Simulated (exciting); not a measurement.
## Core excitons at the F K edge of SrClF

Wanted: the near-edge spectrum and the bound core excitons at the F K edge of SrClF.

Main program and level: exciting sodium; X-ray absorption, core-level Bethe-Salpeter equation, exchange and statically screened direct term, Tamm-Dancoff, all-electron LAPW+lo LDA.

## (1) Set-up

The structure is tetragonal, space group P4/nmm (No. 129). Conventional cell: a = 4.126 Å, b = 4.126 Å, c = 6.958 Å, α = 90.00°, β = 90.00°, γ = 90.00°. Nearest to Sr lie 4 F at 2.49 Å and 6 Cl at 3.07 to 3.89 Å. Cl has 6 Sr at 3.07 to 3.89 Å nearest. Nearest to F lie 4 Sr at 2.49 Å. Farther neighbours and most contacts between anions are not listed.

Coordinates:

```cif
data_structure
_symmetry_space_group_name_H-M 'P 1'
_symmetry_Int_Tables_number 1
_cell_length_a 4.1259
_cell_length_b 4.1259
_cell_length_c 6.9579
_cell_angle_alpha 90.000
_cell_angle_beta 90.000
_cell_angle_gamma 90.000
_cell_volume 118.44
loop_
_atom_site_label
_atom_site_type_symbol
_atom_site_fract_x
_atom_site_fract_y
_atom_site_fract_z
_atom_site_occupancy
Sr1 Sr 0.00000 0.50000 0.79850 1
Sr2 Sr 0.50000 0.00000 0.20150 1
Cl3 Cl 0.00000 0.50000 0.35710 1
Cl4 Cl 0.50000 0.00000 0.64290 1
F5 F 0.50000 0.50000 0.00000 1
F6 F 0.00000 0.00000 0.00000 1
```

Differences between curves are given as r.m.s. difference over r.m.s. height.

## (2) The self-consistent potential

The species files are the program's own, with muffin-tin radii set in the input.

input.xml

```
<input>
  <title>SrClF</title>
  <structure speciespath="." autormt="false" epslat="1.0e-5">
    <crystal>
      <basevect>7.7968210162 0.0000000000 0.0000000000</basevect>
      <basevect>0.0000000000 7.7968210162 0.0000000000</basevect>
      <basevect>0.0000000000 0.0000000000 13.1485254001</basevect>
    </crystal>
    <species speciesfile="Sr.xml" rmt="2.464">
      <atom coord="0.0000000000 0.5000000000 0.7985000000"/>
      <atom coord="0.5000000000 0.0000000000 0.2015000000"/>
    </species>
    <species speciesfile="Cl.xml" rmt="2.300">
      <atom coord="0.0000000000 0.5000000000 0.3571000000"/>
      <atom coord="0.5000000000 0.0000000000 0.6429000000"/>
    </species>
    <species speciesfile="F.xml" rmt="2.108">
      <atom coord="0.5000000000 0.5000000000 0.0000000000"/>
      <atom coord="0.0000000000 0.0000000000 0.0000000000"/>
    </species>
  </structure>
  <groundstate do="fromscratch" xctype="LDA_PW" ngridk="4 4 2" rgkmax="7" gmaxvr="14" nempty="8" swidth="0.001" maxscl="100" epsengy="1e-5"/>
</input>
```

On the command line:

```bash
> OMP_NUM_THREADS=1 mpirun -n 4 exciting
```

Numbers of over 12 decimals in the logs are rounded to 6 here.

The log of the run:

```text
EXCITING SODIUM started
********************************************************************************
* Ground-state run starting from atomic densities                              *
********************************************************************************
+ Starting initialization                                                      +
[... lattice and species ...]
 Spin treatment                             :    spin-unpolarised
 Number of Bravais lattice symmetries       :      16
[...]
valence-band maximum at    1      0.0000  0.0000  0.0000
     conduction-band minimum at    1      0.0000  0.0000  0.0000
+ Self-consistent loop stopped                                                 +
 STATE.OUT is written
********************************************************************************
* Groundstate module stopped                                                   *
********************************************************************************
 Total time spent (seconds)                 :        85.71
| EXCITING SODIUM stopped                                                      =
[key lines of the parts left out:]
Total energy                               :     -7472.05735711
Fermi energy                               :         0.14747151
```

Wall time 87 s (4 MPI ranks of Intel Xeon at 2.50GHz (Skylake/Cascade Lake), shared host).

The mesh shows a gap of 5.62 eV. Core levels (Dirac, from the valence top):

| atom | level | energy (eV) |
| --- | --- | --- |
| F | 1s1/2 | -647.9 |

## (3) A richer basis for the empty states

Each species file gets more local orbitals, built from u and its energy derivative at 0.15 Ha and u at 0.9 Ha.

input.xml is that of step 2.

SPECIES.xml, added lines

```
<lo l="L">  <!-- L = 0, 1, 2 -->
  <wf matchingOrder="0" trialEnergy="0.1500" searchE="false"/>
  <wf matchingOrder="1" trialEnergy="0.1500" searchE="false"/>
  <wf matchingOrder="0" trialEnergy="0.9000" searchE="false"/>
</lo>
```

On the command line:

```bash
> OMP_NUM_THREADS=1 mpirun -n 4 exciting
```

The log of the run:

```text
EXCITING SODIUM started
********************************************************************************
* Ground-state run starting from atomic densities                              *
********************************************************************************
+ Starting initialization                                                      +
[... lattice and species ...]
 Spin treatment                             :    spin-unpolarised
 Number of Bravais lattice symmetries       :      16
[...]
valence-band maximum at    1      0.0000  0.0000  0.0000
     conduction-band minimum at    1      0.0000  0.0000  0.0000
+ Self-consistent loop stopped                                                 +
 STATE.OUT is written
********************************************************************************
* Groundstate module stopped                                                   *
********************************************************************************
 Total time spent (seconds)                 :        90.77
| EXCITING SODIUM stopped                                                      =
[key lines of the parts left out:]
Total energy                               :     -7472.05920384
Fermi energy                               :         0.14781208
```

Elapsed: 93 s, on 4 MPI ranks.

Against the first ground state the total energy moves by -8 meV an atom and the gap by -0.01 eV.

## (4) Screening, kernels and BSE for F atom 5

The absorber has 4 Sr at 2.49 Å (tetrahedral, site symmetry -4m2).

input.xml, as its differences from that of step 3:

```diff
@@ -21,3 +21,20 @@
   </structure>
-  <groundstate do="fromscratch" xctype="LDA_PW" ngridk="4 4 2" rgkmax="7" gmaxvr="14" nempty="8" swidth="0.001" maxscl="100" epsengy="1e-5"/>
+  <groundstate do="skip" xctype="LDA_PW" ngridk="4 4 2" rgkmax="7" gmaxvr="14" nempty="8" swidth="0.001" maxscl="100" epsengy="1e-5"/>
+  <xs xstype="BSE" ngridk="3 3 2" ngridq="3 3 2" vkloff="0.097 0.273 0.493" rgkmax="7" nempty="54" gqmax="3" lmaxapwwf="5" lmaxemat="2" broad="0.01654" tevout="true">
+    <energywindow intv="23.573 25.190" points="439"/>
+    <screening screentype="full" nempty="83"/>
+    <BSE xas="true" xasspecies="3" xasatom="1" xasedge="K" bsetype="singlet" nstlxas="1 50"/>
+    <qpointset>
+      <qpoint>0 0 0</qpoint>
+    </qpointset>
+    <plan>
+      <doonly task="xsgeneigvec"/>
+      <doonly task="writepmatxs"/>
+      <doonly task="scrgeneigvec"/>
+      <doonly task="scrwritepmat"/>
+      <doonly task="screen"/>
+      <doonly task="scrcoulint"/>
+      <doonly task="exccoulint"/>
+    </plan>
+  </xs>
 </input>
```

input.xml for the last start (plan only)

```
  <plan>
    <doonly task="bse"/>
  </plan>
```

On the command line:

```bash
> OMP_NUM_THREADS=1 mpirun -n 4 exciting
> OMP_NUM_THREADS=4 exciting
```

The log of the run:

```text
| EXCITING SODIUM started for task xsgeneigvec ( 301)                          =
One-shot GS runs for BSE calculations
One-shot GS runs for k+qmt/2 grids
Info(xsgeneigvec): Generating eigenvectors for Q-point      1
Info(xsgeneigvec): Generation of eigenvectors finished
| EXCITING SODIUM started for task writepmatxs ( 320)                          =
Info(writepmatxs): Momentum matrix elements finished
| EXCITING SODIUM started for task scrgeneigvec ( 401)                         =
One-shot GS runs for BSE calculations
One-shot GS runs for k+qmt/2 grids
[...]
Info(setup_bse_block): Setting up RR part of hamiltonian
Info(setup_bse_block): Singlet spin state
Info(bse): Diagonalizing RR Hamiltonian (TDA)
Info(bse): Invoking Lapack routine ZHEEVR
      1800 eigen solutions found in the interval:
         i1=       1 i2=    1800
Info(bse): Writing excition energies and oscillator strengths to text file.
Info(makespectrum_dist): Making spectrum using formula for coupling with time reversed AR basis.
Info(makespectrum_dist): Using formalism for vanishing momentum transfer.
Info(writederived): Writing quantities derived from the macroscopic dielectric function.
Info(bselauncher): Spectrum finished for iqmt=  1
Info(bselauncher): All done for BSE type singlet
```

Wall time 23 min (4 MPI ranks).

Wall time by task: xsgeneigvec 13 s, writepmatxs 13 s, scrgeneigvec 11 s, scrwritepmat 11 s, screen 4.4 min, scrcoulint 6.2 min, exccoulint 11 min, bse 12 s.

The F K spectrum of F atom 5 (energy from the Kohn–Sham onset, core level to the lowest empty state found on the meshes used, 653.47 eV; the ground-state mesh sets it, and the shifted mesh has its lowest transition 0.37 eV above it; Im ε scaled to the maximum of the singlet run; cut below the end of the band set):

```csv
E (eV),isotropic,ε ⊥ c,ε ∥ c
-4.0,0.02,0.02,0.03
-3.5,0.03,0.03,0.03
-3.0,0.04,0.03,0.05
-2.5,0.05,0.05,0.07
-2.0,0.08,0.07,0.11
-1.5,0.15,0.12,0.23
-1.0,0.35,0.24,0.59
-0.5,0.77,0.63,1.05
0.0,0.96,1.09,0.69
0.5,0.53,0.59,0.40
1.0,0.38,0.42,0.32
1.5,0.31,0.31,0.31
2.0,0.25,0.25,0.24
2.5,0.24,0.24,0.24
3.0,0.25,0.24,0.26
3.5,0.20,0.19,0.21
4.0,0.17,0.18,0.15
4.5,0.22,0.25,0.15
5.0,0.27,0.32,0.16
5.5,0.26,0.31,0.18
6.0,0.25,0.26,0.23
6.5,0.22,0.19,0.27
7.0,0.15,0.13,0.19
7.5,0.12,0.11,0.13
8.0,0.11,0.10,0.11
8.5,0.11,0.10,0.12
9.0,0.12,0.11,0.15
9.5,0.13,0.14,0.13
10.0,0.11,0.12,0.10
10.5,0.08,0.08,0.08
11.0,0.09,0.09,0.09
11.5,0.12,0.12,0.12
12.0,0.15,0.16,0.12
12.5,0.16,0.17,0.14
13.0,0.15,0.14,0.17
13.5,0.14,0.13,0.15
14.0,0.11,0.10,0.13
14.5,0.09,0.08,0.12
15.0,0.09,0.07,0.13
15.5,0.08,0.06,0.12
16.0,0.10,0.07,0.14
16.5,0.10,0.09,0.13
17.0,0.09,0.08,0.11
17.5,0.08,0.07,0.10
18.0,0.08,0.07,0.11
18.5,0.08,0.07,0.10
19.0,0.09,0.08,0.10
```

Maxima (height): -0.1 eV (1.00), 2.8 eV (0.26), 5.2 eV (0.27) and 12.3 eV (0.17).

The Hamiltonian has 1800 rows. The lowest groups of eigenvalues and the brightest ones, on the scale above (the program counts from the shifted mesh's onset, 0.37 eV higher). Core spinors bring spin-forbidden partners, so dark means forbidden by spin or by symmetry, and the shifted mesh splits states that symmetry would keep together:

| energy (eV) | states within 10 meV | relative strength |
| --- | --- | --- |
| -1.060 | 2 | 9.7e-4 |
| -0.658 | 1 | dark |
| -0.638 | 1 | 0.71 |
| -0.585 | 2 | 0.0052 |
| -0.337 | 2 | 0.34 |
| -0.189 | 1 | dark |
| -0.174 | 1 | 0.49 |
| -0.137 | 2 | 0.33 |
| -0.076 | 1 | 1.00 |
| -0.042 | 2 | 0.12 |
| 0.008 | 2 | 0.22 |

## (5) Independent particles

input.xml, as its differences from that of step 4:

```diff
@@ -25,3 +25,3 @@
     <screening screentype="full" nempty="83"/>
-    <BSE xas="true" xasspecies="3" xasatom="1" xasedge="K" bsetype="singlet" nstlxas="1 50"/>
+    <BSE xas="true" xasspecies="3" xasatom="1" xasedge="K" bsetype="IP" nstlxas="1 50"/>
     <qpointset>
@@ -30,9 +30,3 @@
     <plan>
-      <doonly task="xsgeneigvec"/>
-      <doonly task="writepmatxs"/>
-      <doonly task="scrgeneigvec"/>
-      <doonly task="scrwritepmat"/>
-      <doonly task="screen"/>
-      <doonly task="scrcoulint"/>
-      <doonly task="exccoulint"/>
+      <doonly task="bse"/>
     </plan>
```

On the command line:

```bash
> OMP_NUM_THREADS=4 exciting
```

The log of the run:

```text
| EXCITING SODIUM started for task bse ( 445)                                  =
Info(bselauncher): Init time:    1.550324
Info(bselauncher): Setting up and diagonalizing BSE Hamiltonian.
Info(bselauncher): Using momentum transfer vectors from list :   1 to  1
Info(bselauncher): Distributing qmt-points over   1 processes.
Info(bselauncher): BSE type: IP
Info(bselauncher): Momentum transfer list index: iqmt=  1
Info(bselauncher): Momentum transfer: vqmtl=   0.000   0.000   0.000
Info(bse): Inspecting occupations...
Info(setranges_modxs): Number of non-reduced k-points:       18
[...]
highest unoccupied state:  74
  Opening gap with a scissor of:      0.000/H      0.000/eV
Info(select_transitions): Number of participating transitions:    1800
Info(bse): Selecting transitions...
Info(bse):bsegap (eV):   653.840367
Info(bse): IP requested, nothing much to do
Info(bse): Writing excition energies and oscillator strengths to text file.
Info(makespectrum_dist): Making spectrum using formula for coupling with time reversed AR basis.
Info(makespectrum_dist): Using formalism for vanishing momentum transfer.
Info(writederived): Writing quantities derived from the macroscopic dielectric function.
Info(bselauncher): Spectrum finished for iqmt=  1
Info(bselauncher): All done for BSE type IP
```

Elapsed: 3 s, on 4 threads.

Maxima (height): 2.6 eV (0.41), 4.3 eV (0.32), 7.8 eV (0.39), 10.9 eV (0.21) and 14.7 eV (0.23); 2 lower ones aren't listed. Against the singlet run the r.m.s. difference is 86 %. Moving the earlier curve by +2.8 eV leaves 46 %. The highest maximum lies at 2.6 eV (0.41), against -0.1 eV (1.00).

## (6) Exchange alone

input.xml, as its differences from that of step 5:

```diff
@@ -25,3 +25,3 @@
     <screening screentype="full" nempty="83"/>
-    <BSE xas="true" xasspecies="3" xasatom="1" xasedge="K" bsetype="IP" nstlxas="1 50"/>
+    <BSE xas="true" xasspecies="3" xasatom="1" xasedge="K" bsetype="RPA" nstlxas="1 50"/>
     <qpointset>
```

On the command line:

```bash
> OMP_NUM_THREADS=4 exciting
```

The log of the run:

```text
| EXCITING SODIUM started for task bse ( 445)                                  =
Info(bselauncher): Init time:    1.587949
Info(bselauncher): Setting up and diagonalizing BSE Hamiltonian.
Info(bselauncher): Using momentum transfer vectors from list :   1 to  1
Info(bselauncher): Distributing qmt-points over   1 processes.
Info(bselauncher): BSE type: RPA
Info(bselauncher): Momentum transfer list index: iqmt=  1
Info(bselauncher): Momentum transfer: vqmtl=   0.000   0.000   0.000
Info(bse): Inspecting occupations...
Info(setranges_modxs): Number of non-reduced k-points:       18
[...]
Info(setup_bse_block): Setting up RR part of hamiltonian
Info(setup_bse_block): Using RPA approximation
Info(bse): Diagonalizing RR Hamiltonian (TDA)
Info(bse): Invoking Lapack routine ZHEEVR
      1800 eigen solutions found in the interval:
         i1=       1 i2=    1800
Info(bse): Writing excition energies and oscillator strengths to text file.
Info(makespectrum_dist): Making spectrum using formula for coupling with time reversed AR basis.
Info(makespectrum_dist): Using formalism for vanishing momentum transfer.
Info(writederived): Writing quantities derived from the macroscopic dielectric function.
Info(bselauncher): Spectrum finished for iqmt=  1
Info(bselauncher): All done for BSE type RPA
```

Run time: 15 s. Hardware: 4 threads.

Maxima (height): 2.6 eV (0.41), 4.3 eV (0.32), 7.8 eV (0.39), 10.9 eV (0.21) and 14.7 eV (0.23); 2 lower ones aren't listed. The spectrum differs from the independent-particle run by 2 % r.m.s.

## (7) Direct term alone

input.xml, as its differences from that of step 6:

```diff
@@ -25,3 +25,3 @@
     <screening screentype="full" nempty="83"/>
-    <BSE xas="true" xasspecies="3" xasatom="1" xasedge="K" bsetype="RPA" nstlxas="1 50"/>
+    <BSE xas="true" xasspecies="3" xasatom="1" xasedge="K" bsetype="triplet" nstlxas="1 50"/>
     <qpointset>
```

On the command line:

```bash
> OMP_NUM_THREADS=4 exciting
```

The log of the run:

```text
| EXCITING SODIUM started for task bse ( 445)                                  =
Info(bselauncher): Init time:    1.462070
Info(bselauncher): Setting up and diagonalizing BSE Hamiltonian.
Info(bselauncher): Using momentum transfer vectors from list :   1 to  1
Info(bselauncher): Distributing qmt-points over   1 processes.
Info(bselauncher): BSE type: triplet
Info(bselauncher): Momentum transfer list index: iqmt=  1
Info(bselauncher): Momentum transfer: vqmtl=   0.000   0.000   0.000
Info(bse): Inspecting occupations...
[...]
Info(setup_bse_block): Setting up RR part of hamiltonian
Info(setup_bse_block): Triplet spin state
Info(bse): Diagonalizing RR Hamiltonian (TDA)
Info(bse): Invoking Lapack routine ZHEEVR
      1800 eigen solutions found in the interval:
         i1=       1 i2=    1800
Info(bse): Writing excition energies and oscillator strengths to text file.
Info(makespectrum_dist): Making spectrum using formula for coupling with time reversed AR basis.
Info(makespectrum_dist): Using formalism for vanishing momentum transfer.
Info(writederived): Writing quantities derived from the macroscopic dielectric function.
Info(bselauncher): Spectrum finished for iqmt=  1
Info(bselauncher): All done for BSE type triplet
```

Wall time 12 s (4 threads).

Maxima (height): -0.2 eV (1.02), 2.8 eV (0.25), 5.2 eV (0.27) and 12.3 eV (0.17). Against the singlet run the r.m.s. difference is 4 %.

## (8) Local-field cutoff

Changed against the first singlet run: cutoff of the screened term (bohr⁻¹) from 3 to 4.

input.xml, as its differences from that of step 7:

```diff
@@ -22,6 +22,6 @@
   <groundstate do="skip" xctype="LDA_PW" ngridk="4 4 2" rgkmax="7" gmaxvr="14" nempty="8" swidth="0.001" maxscl="100" epsengy="1e-5"/>
-  <xs xstype="BSE" ngridk="3 3 2" ngridq="3 3 2" vkloff="0.097 0.273 0.493" rgkmax="7" nempty="54" gqmax="3" lmaxapwwf="5" lmaxemat="2" broad="0.01654" tevout="true">
+  <xs xstype="BSE" ngridk="3 3 2" ngridq="3 3 2" vkloff="0.097 0.273 0.493" rgkmax="7" nempty="54" gqmax="4" lmaxapwwf="5" lmaxemat="2" broad="0.01654" tevout="true">
     <energywindow intv="23.573 25.190" points="439"/>
     <screening screentype="full" nempty="83"/>
-    <BSE xas="true" xasspecies="3" xasatom="1" xasedge="K" bsetype="triplet" nstlxas="1 50"/>
+    <BSE xas="true" xasspecies="3" xasatom="1" xasedge="K" bsetype="singlet" nstlxas="1 50"/>
     <qpointset>
@@ -30,3 +30,5 @@
     <plan>
-      <doonly task="bse"/>
+      <doonly task="xsgeneigvec"/>
+      <doonly task="screen"/>
+      <doonly task="scrcoulint"/>
     </plan>
```

input.xml for the exchange start (cutoff and plan only)

```
  gqmax="3"
  <plan>
    <doonly task="exccoulint"/>
  </plan>
```

input.xml for the last start (plan only)

```
  <plan>
    <doonly task="bse"/>
  </plan>
```

On the command line:

```bash
> OMP_NUM_THREADS=1 mpirun -n 4 exciting
> OMP_NUM_THREADS=1 mpirun -n 4 exciting
> OMP_NUM_THREADS=4 exciting
```

The log of the run:

```text
| EXCITING SODIUM started for task xsgeneigvec ( 301)                          =
One-shot GS runs for BSE calculations
One-shot GS runs for k+qmt/2 grids
Info(xsgeneigvec): Generating eigenvectors for Q-point      1
Info(xsgeneigvec): Generation of eigenvectors finished
| EXCITING SODIUM started for task screen ( 430)                               =
Info(screenlauncher): Calculating screening for unshifted q-grid.
Info(screenlauncher): Number of q points:       6
Info(screenlauncher): lowest (partially)  unoccupied state:     25
[...]
Info(setup_bse_block): Setting up RR part of hamiltonian
Info(setup_bse_block): Singlet spin state
Info(bse): Diagonalizing RR Hamiltonian (TDA)
Info(bse): Invoking Lapack routine ZHEEVR
      1800 eigen solutions found in the interval:
         i1=       1 i2=    1800
Info(bse): Writing excition energies and oscillator strengths to text file.
Info(makespectrum_dist): Making spectrum using formula for coupling with time reversed AR basis.
Info(makespectrum_dist): Using formalism for vanishing momentum transfer.
Info(writederived): Writing quantities derived from the macroscopic dielectric function.
Info(bselauncher): Spectrum finished for iqmt=  1
Info(bselauncher): All done for BSE type singlet
```

Elapsed: 24 min, on 4 MPI ranks.

The spectrum differs from the singlet run by 7 % r.m.s. The highest maximum lies at -0.2 eV (1.06), against -0.1 eV (1.00). The first bright state moves from -0.64 to -0.67 eV. The kernels miss the short-range part of the Coulomb interaction, its components above their cutoff.

```
E (eV)  first run  this run
  -4.0       0.02      0.02
  -3.0       0.04      0.04
  -2.0       0.08      0.09
  -1.0       0.35      0.42
   0.0       0.96      0.96
   1.0       0.38      0.37
   2.0       0.25      0.24
   3.0       0.25      0.25
   4.0       0.17      0.17
   5.0       0.27      0.27
   6.0       0.25      0.24
   7.0       0.15      0.14
   8.0       0.11      0.10
   9.0       0.12      0.12
  10.0       0.11      0.11
  11.0       0.09      0.09
  12.0       0.15      0.15
  13.0       0.15      0.14
  14.0       0.11      0.11
  15.0       0.09      0.08
  16.0       0.10      0.09
  17.0       0.09      0.08
  18.0       0.08      0.08
  19.0       0.09      0.08
```

(Part 1 of 2 ends here.)

[Banner, clock and machine lines of the logs are left out without a mark of their own.]

[Logs are printed without paths, hosts, clocks, repeated set-up lines and the standing remarks that a program may print on its own settings, such as how far it seeks lower states.]

[Hosts, paths, dates, database ids (printed as entryN), source tags and the programs' standing remarks are cut or masked in the printed files.]
